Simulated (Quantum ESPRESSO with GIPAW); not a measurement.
# Solid-state NMR of CuI by GIPAW

Wanted: NMR shieldings for each site of CuI.

Method: DFT, PBEsol, plane-wave PAW (pslibrary 1.0.0 recipes), scalar-relativistic, GIPAW; a patched development version of the program, in Quantum ESPRESSO with GIPAW 8.0dev (patched build).

## (1) The structure

It takes space group Cmcm (No. 63, orthorhombic). Conventional cell: a = 7.466 Å, b = 7.422 Å, c = 4.307 Å, α = 90.00°, β = 90.00°, γ = 90.00°. I has 3 Cu at 2.57 to 2.58 Å nearest. Cu has 2 Cu at 2.46 Å and 3 I at 2.57 to 2.58 Å nearest. Farther neighbours and most contacts between anions are not listed.

The cell is a computed entry of the Materials Project; it need not be the form that is stable at ambient conditions.

This structure had its atoms relaxed beforehand (DFT, PBEsol, plane-wave PAW (pslibrary 1.0.0 recipes), Quantum ESPRESSO with GIPAW), starting from the database entry, since shieldings follow bond lengths closely.

## (2) Ground state

First the ground state. The response equations take the occupied wavefunctions as exact, so conv_thr is set much tighter than for an energy. No empty states are asked for: the response is solved without them. The mesh has a spacing of 0.15 Å⁻¹ at most. The PAW files were made with ld1.x from the pslibrary 1.0.0 recipes, with GIPAW reconstruction switched on.

Input file scf.in:

```
&control
  calculation = 'scf'
  prefix = 'x'
  outdir = './tmp/'
  pseudo_dir = './'
/
&system
  ibrav = 0
  nat = 4
  ntyp = 2
  ecutwfc = 55
  ecutrho = 330
  nbnd = 18
/
&electrons
  conv_thr = 1.0d-10
  mixing_beta = 0.7
  electron_maxstep = 100
/
ATOMIC_SPECIES
  I 126.904 I.pbesol-n-kjpaw_psl.1.0.0-gipaw.UPF
  Cu 63.546 Cu.pbesol-dn-kjpaw_psl.1.0.0-gipaw.UPF
CELL_PARAMETERS angstrom
  3.73316759 -3.71108637 0.00000000
  3.73316759 3.71108637 0.00000000
  0.00000000 0.00000000 4.30699767
ATOMIC_POSITIONS crystal
  I 0.23201142 0.76798858 0.25000000
  I 0.76798858 0.23201142 0.75000000
  Cu 0.58010436 0.41989564 0.25000000
  Cu 0.41989564 0.58010436 0.75000000
K_POINTS automatic
  8 8 10 0 0 0
```

The run is started by

```bash
$ mpirun -np 4 pw.x -nk 4 -in scf.in > scf.out
```

Output:

```text
[...]
as large as its charge; the limit is 4.5
     Functions over the limit replaced by smooth ones with the moment of the charge, as mend_augmentation asks: 1
     This moves results (see INPUT_PW). Waves and levels in the save fit builds from 8.0dev_s219 on
     using ibrav=0 with symmetry is DISCOURAGED, use correct ibrav instead

     bravais-lattice index     =            0
     lattice parameter (alat)  =       9.9473  a.u.
     unit-cell volume          =     805.3409 (a.u.)^3
     number of atoms/cell      =            4
     number of atomic types    =            2
     number of electrons       =        36.00
     number of Kohn-Sham states=           18
     kinetic-energy cutoff     =      55.0000  Ry
     charge density cutoff     =     330.0000  Ry
     scf convergence threshold =      1.0E-10
     mixing beta               =       0.7000
     number of iterations used =            8  plain     mixing
     Exchange-correlation= SLA-PW-PSX-PSC
                           (   1   4  10   8   0   0   0)
[...]
I                 7.00   126.90400     I ( 1.00)
     Cu               11.00    63.54600     Cu( 1.00)

      8 Sym. Ops., with inversion, found ( 4 have fractional translation)
[...]
number of k points=   126

     Number of k-points >= 100: set verbosity='high' to print them.

     Dense  grid:    81515 G-vectors     FFT dimensions: (  60,  60,  48)

     Smooth grid:    44335 G-vectors     FFT dimensions: (  48,  48,  40)

     Initial potential from superposition of free atoms

     starting charge      35.9994, renormalised to      36.0000
     Starting wfcs are   26 randomized atomic wfcs

     Self-consistent Calculation

     iteration #  1     ecut=    55.00 Ry     beta= 0.70
     Davidson diagonalization with overlap
     ethr =  1.00E-02,  avg # of iterations =  2.0

     Threshold (ethr) on eigenvalues was too large:
     Diagonalizing with lowered threshold

     Davidson diagonalization with overlap
     ethr =  1.43E-04,  avg # of iterations =  3.5

     total energy              =   -1166.66647942 Ry
     estimated scf accuracy    <       0.04223169 Ry

     iteration #  2     ecut=    55.00 Ry     beta= 0.70
     Davidson diagonalization with overlap
     ethr =  1.17E-04,  avg # of iterations =  4.9

     total energy              =   -1166.65725567 Ry
     estimated scf accuracy    <       0.16611422 Ry

     iteration #  3     ecut=    55.00 Ry     beta= 0.70
[...]
total energy              =   -1166.68527888 Ry
     estimated scf accuracy    <       0.00222740 Ry

[...]
total energy              =   -1166.68703503 Ry
[...]
iteration # 10     ecut=    55.00 Ry     beta= 0.70
     Davidson diagonalization with overlap
     ethr =  1.25E-11,  avg # of iterations =  5.5

     total energy              =   -1166.68703504 Ry
     estimated scf accuracy    <          3.5E-09 Ry

     iteration # 11     ecut=    55.00 Ry     beta= 0.70
     Davidson diagonalization with overlap
     ethr =  9.73E-12,  avg # of iterations =  2.1

     End of self-consistent calculation
     [one-electron energies left out]

!    total energy              =   -1166.68703504 Ry
     total all-electron energy =    -35068.564690 Ry
     estimated scf accuracy    <          3.6E-11 Ry

     The total energy is the sum of the following terms:
     one-electron contribution =    -178.57638064 Ry
     hartree contribution      =     123.78691983 Ry
     xc contribution           =    -119.71181399 Ry
     ewald contribution        =    -135.95097781 Ry
     one-center paw contrib.   =    -856.23478243 Ry

     convergence has been achieved in  11 iterations
[...]
JOB DONE.
```

The job ended after 95 s (4 MPI ranks of Arm Neoverse V1, shared host; peak memory 0.84 GiB).

It converged in 11 cycles to an estimated accuracy of 4e-11 Ry, on 126 irreducible k-points.

## (3) GIPAW: job nmr

A uniform field breaks periodicity, so gipaw.x applies it as a wave of small q and takes the limit. It solves for the first-order states, builds the induced current and gets the field at each nucleus by Biot–Savart; the PAW spheres add what the smooth waves miss near the nuclei. pawproj makes the reconstruction use the PAW data sets' own projectors.

Input file nmr.in:

```
&inputgipaw
  job = 'nmr'
  prefix = 'x'
  tmp_dir = './tmp/'
  restart_mode = 'from_scratch'
  verbosity = 'low'
  q_gipaw = 0.01
  spline_ps = .true.
  conv_threshold = 1.0d-11
  use_nmr_macroscopic_shape = .false.
  pawproj(1) = .true.
  pawproj(2) = .true.
/
```

The run is started by

```bash
$ mpirun -np 4 gipaw.x -in nmr.in > nmr.out
```

Output:

```text
[banner, memory and clock lines left out]
[a note of our patched build left out]

     Parallelizing q-star over 1 images

     IMPORTANT: XC functional enforced from input :
     Exchange-correlation= PBESOL
                           (   1   4  10   8   0   0   0)
     Any further DFT definition will be discarded
     Please, verify this is what you really want

     In I.pbesol-n-kjpaw_psl.1.0.0-gipaw.UPF the largest augmentation function (projectors 1 and 4, L = 1) is 6.5 times
     as large as its charge; the limit is 4.5
     Functions over the limit replaced by smooth ones with the moment of the charge, as in the saved run: 1

[...]
alpha_pv=     27.9088 eV

     spline_ps is .false., expect some extrapolation errors

     q-space interpolation up to    66.00 Rydberg

     GIPAW job: nmr
     NMR macroscopic correction: no
[...]
Computing the magnetic susceptibility     isolve=0    ethr=  0.1000E-10
     Starting from scratch
     k-point #    1 of   126      pool #  1    cpu time:       1.3
[...]
End of magnetic susceptibility calculation

     f-sum rule (1st term):
           -25.4428         -0.0000          0.0000
             0.0000        -25.4769          0.0000
             0.0000          0.0000        -25.4916

     f-sum rule (2nd term):
            -0.0651          0.0000          0.0000
             0.0000         -0.0310          0.0000
             0.0000          0.0000         -0.0254

     f-sum rule (should be   -25.5080):
           -25.5079         -0.0000          0.0000
             0.0000        -25.5080          0.0000
             0.0000          0.0000        -25.5171

[... susceptibilities left out ...]
     Contributions to the NMR chemical shifts: -------------------------------

     Macroscopic shape contribution in ppm:                    0.00
             0.0000          0.0000          0.0000
             0.0000          0.0000          0.0000
             0.0000          0.0000          0.0000

     Core contribution in ppm:

     Atom  1  I   pos: (  0.709201  0.377867  0.204553)  core sigma:        5695.55
     Atom  2  I   pos: (  0.709201 -0.377867  0.613660)  core sigma:        5695.55
     Atom  3  Cu  pos: (  0.709201 -0.112948  0.204553)  core sigma:        2187.60
     Atom  4  Cu  pos: (  0.709201  0.112948  0.613660)  core sigma:        2187.60

     Bare contribution in ppm:

     Atom  1  I   pos: (  0.709201  0.377867  0.204553)  bare sigma:          47.39
[...]
Atom  2  I   pos: (  0.709201 -0.377867  0.613660)  bare sigma:          47.39
[...]
Atom  3  Cu  pos: (  0.709201 -0.112948  0.204553)  bare sigma:           2.20
[...]
Atom  4  Cu  pos: (  0.709201  0.112948  0.613660)  bare sigma:           2.20
[...]
Diamagnetic contribution in ppm:

     Atom  1  I   pos: (  0.709201  0.377867  0.204553)  dia sigma:          -1.88
[...]
Atom  2  I   pos: (  0.709201 -0.377867  0.613660)  dia sigma:          -1.88
[...]
Atom  3  Cu  pos: (  0.709201 -0.112948  0.204553)  dia sigma:         188.15
[...]
Atom  4  Cu  pos: (  0.709201  0.112948  0.613660)  dia sigma:         188.15
[...]
Paramagnetic contribution in ppm:

     Atom  1  I   pos: (  0.709201  0.377867  0.204553)  para sigma:       -2185.45
[...]
Atom  2  I   pos: (  0.709201 -0.377867  0.613660)  para sigma:       -2185.45
[...]
Atom  3  Cu  pos: (  0.709201 -0.112948  0.204553)  para sigma:         635.01
[...]
Atom  4  Cu  pos: (  0.709201  0.112948  0.613660)  para sigma:         635.01
[...]
Paramagnetic US occ-occ contribution in ppm:

     Atom  1  I   pos: (  0.709201  0.377867  0.204553)  para_oo sigma:           8.29
[...]
Atom  2  I   pos: (  0.709201 -0.377867  0.613660)  para_oo sigma:           8.29
[...]
Atom  3  Cu  pos: (  0.709201 -0.112948  0.204553)  para_oo sigma:           2.29
[...]
Atom  4  Cu  pos: (  0.709201  0.112948  0.613660)  para_oo sigma:           2.29
[...]
Paramagnetic US L_R Q_R contribution in ppm:

     Atom  1  I   pos: (  0.709201  0.377867  0.204553)  para_lq sigma:        1107.00
[...]
Atom  2  I   pos: (  0.709201 -0.377867  0.613660)  para_lq sigma:        1107.00
[...]
Atom  3  Cu  pos: (  0.709201 -0.112948  0.204553)  para_lq sigma:       -2762.94
[...]
Atom  4  Cu  pos: (  0.709201  0.112948  0.613660)  para_lq sigma:       -2762.94
[...]
Total NMR chemical shifts in ppm: ---------------------------------------
     (adopting the Simpson convention for anisotropy and asymmetry)-----------

     Atom  1  I   pos: (  0.709201  0.377867  0.204553)  Total sigma:        4670.89
          6155.8063          0.0000         -0.0000
             0.0000       4029.1614          0.0000
             0.0000          0.0000       3827.7021

     I       1    anisotropy:   2227.37    eta:    0.1357
[...]
Atom  2  I   pos: (  0.709201 -0.377867  0.613660)  Total sigma:        4670.89
[... its tensor is left out ...]
     Atom  3  Cu  pos: (  0.709201 -0.112948  0.204553)  Total sigma:         252.31
         -1460.8525         -0.0000          0.0000
            -0.0000       1168.8769         -0.0000
             0.0000         -0.0000       1048.9038

     Cu      3    anisotropy:  -2569.74    eta:    0.0700
[...]
Atom  4  Cu  pos: (  0.709201  0.112948  0.613660)  Total sigma:         252.31
[... its tensor is left out ...]
```

Elapsed: 23 min, on 4 MPI ranks; peak memory 0.43 GiB; 1.6 h of CPU time.

The f-sum rule is met to 0.0091 of 25.5 (0.04 %). Converged shieldings require that this miss be small, but a small miss does not prove them. This build smooths some augmentation functions of the files as it reads them, which, it says, moves results; by how much was not measured here.

From the symmetric part of each tensor, with principal values σ11 ≤ σ22 ≤ σ33: σ_iso is their mean, the span is σ33 − σ11 and the skew 3(σ_iso − σ22)/span. (gipaw.x prints an anisotropy in another convention.)

| site | atom no. | atoms in cell | σ_iso (ppm) | span (ppm) | skew |
| --- | --- | --- | --- | --- | --- |
| I | 1 | 2 | 4671 | 2328 | 0.83 |
| Cu | 3 | 2 | 252 | 2630 | -0.91 |

The macroscopic shape term is switched off. For a spherical sample the valence susceptibility of this run would add about 9 ppm to every site, a rough estimate, since the susceptibility converges slowly and lacks part of the PAW terms. Differences within the crystal don't depend on it, but shieldings of different compounds can't be compared to better than a few ppm without it.

In this run the largest span is that of Cu (site symmetry m2m), with principal values -1461, 1049 and 1169 ppm.

127I and 63Cu also have a quadrupolar coupling here. It is not given: on PAW files the efg job of this gipaw.x leaves out the augmentation charge of neighbouring atoms and can miss by tens of per cent.

## (4) Sites, surroundings and shifts

Covalently bonded atoms count as neighbours within 1.18 times the sum of their radii. Otherwise a cation's neighbours lie within 1.2 times its shortest bond (1.3 for large cations, each anion's radius taken off where they differ), and an anion's are the cations that count it.

| site | atom no. | atoms in cell | surroundings | bonds (Å) | σ_iso (ppm) |
| --- | --- | --- | --- | --- | --- |
| I | 1 | 2 | bound to Cu3 | 2.57 to 2.58 | 4671 |
| Cu | 3 | 2 | CuI3 | 2.57 to 2.58 | 252 |

## (5) Summary of results

```yaml
127i_shielding_without_shape_term: 4671 ppm
63cu_shielding_without_shape_term: 252 ppm
```

What this shows: 127I has one site (bound to Cu3), with isotropic shielding 4671 ppm (shape term left out). A shift needs a reference, δ = σ_ref − σ, fixed on measured compounds; for 127I of this kind at this level too few were at hand, or they scattered too widely about a line, so none is given. No sound run at another cutoff or mesh is at hand, so convergence rests on the f-sum rule and on experience with these files. Spin-orbit coupling is missing, which matters for I. The scalar-relativistic files are used with non-relativistic response operators, which weighs most on the heavy atoms' own shieldings. This build of gipaw.x prints that it is not audited and that its numbers are no references by themselves. It also reports spline_ps as false although the input sets it; why was not traced. 1 further run of this session failed or came with warnings and is not shown (1 cut off at the time limit).

[Banner, clock, file and message-heading lines were taken out of the pw.x and gipaw.x logs.]

[Logs are printed without paths, hosts, clocks, repeated set-up lines and the standing remarks that a program may print on its own settings, such as how far it seeks lower states.]

[Hosts, paths, dates, database ids (printed as entryN), source tags and the programs' standing remarks are cut or masked in the printed files.]

[Where no reference line passes its bar on scatter, no shift is given, so a measured shift of this compound may stand uncompared.]
